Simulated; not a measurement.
Entries from a set of simulations; values are calculated unless marked as measured.

## Monolayer GeSe, strain -4 %: surface electronic structure

The cell holds 4 atoms: 2 Ge and 2 Se. Its edges and angles: a = 3.667 Å, b = 4.205 Å, c = 17.784 Å, α = 90.0°, β = 90.0°, γ = 90.0°. It derives from GeSe. How the cell was made: sheets cut from a layered crystal; 1 sheet; biaxial strain (%): -4.; then relaxed. Regions: L1, 2 atoms (1 Se and 1 Ge); L2, 2 atoms (1 Ge and 1 Se). Vacuum lies along c.

```xyz
4
Lattice="3.6672 0.0000 0.0000 0.0000 4.2048 0.0000 0.0000 0.0000 17.7838" Properties=species:S:1:pos:R:3
Ge    0.9168    1.7329   10.0804
Se    2.7504   -0.0636   10.2100
Se    0.9168    2.0388    7.5738
Ge    2.7504    3.8353    7.7035
```

| Property | Result |
| --- | --- |
| method | DFT, PBEsol, plane-wave PAW, scalar-relativistic; PAW set soft_1 |
| program | unnamed code |
| settings of one run | cutoff 420 eV, 8×6×1 k-mesh, Fermi-Dirac occupations, smearing width 0.02 eV, photon energies (21.2, 150, 1486.7, 5414.7, 5950) eV, gaussian fwhm 0.3 eV, lorentzian fwhm at zero 0.2 eV, sample temperature 300 K, light linear, analyser angle 10 deg from the beam (unpolarised) or the polarisation (linear), emission gaussian fwhm 0.2 eV, emission angle 45 deg from the normal, DOS method Gaussian, spectral half width 0.1 eV, supercell matrix ([1, 0, 0], [0, 1, 0], [0, 0, 1]), primitive lattice ([3.6672, 0.0, 0.0], [0.0, 4.2048, 0.0], [0.0, 0.0, 17.78382]) Å, paw, PAW set soft 1 |
| cost | 2 runs, 26 s in all on 4 threads of Arm Neoverse V2, shared host (the runs of this entry) |
| notes | At 1486.7 eV the valence spectrum has its highest listed peaks within 13 eV at 1.7 eV (Se 4p), 2.6 eV (Se 4p), 3.3 eV (Se 4p), 4.1 eV (Se 4p) and 8.1 eV (Ge 4s), and the deeper Ge 3d line at 24.7 eV is higher still (without the spin–orbit splitting that a measurement shows). The affinity uses the Kohn–Sham gap, which is too small, so the true affinity is lower and the true ionisation potential usually higher. |
| ionisation potential | 3.92 eV |
| electron affinity (Kohn–Sham) | 3.84 eV |

The valence top of monolayer GeSe, strain -4 % lies 3.92 eV below the vacuum and the lowest empty level 3.84 eV. The gap on the path is indirect, between two points on the line from Γ to Y.

[Logs are printed without paths, hosts, clocks, repeated set-up lines and the standing remarks that a program may print on its own settings, such as how far it seeks lower states.]

[Hosts, paths, dates, database ids (printed as entryN), source tags and the programs' standing remarks are cut or masked in the printed files.]

[Maps of the electrostatic potential energy from the program leave out the sawtooth potential of an applied field or a dipole correction, so their vacuum need not be flat; work functions include it.]
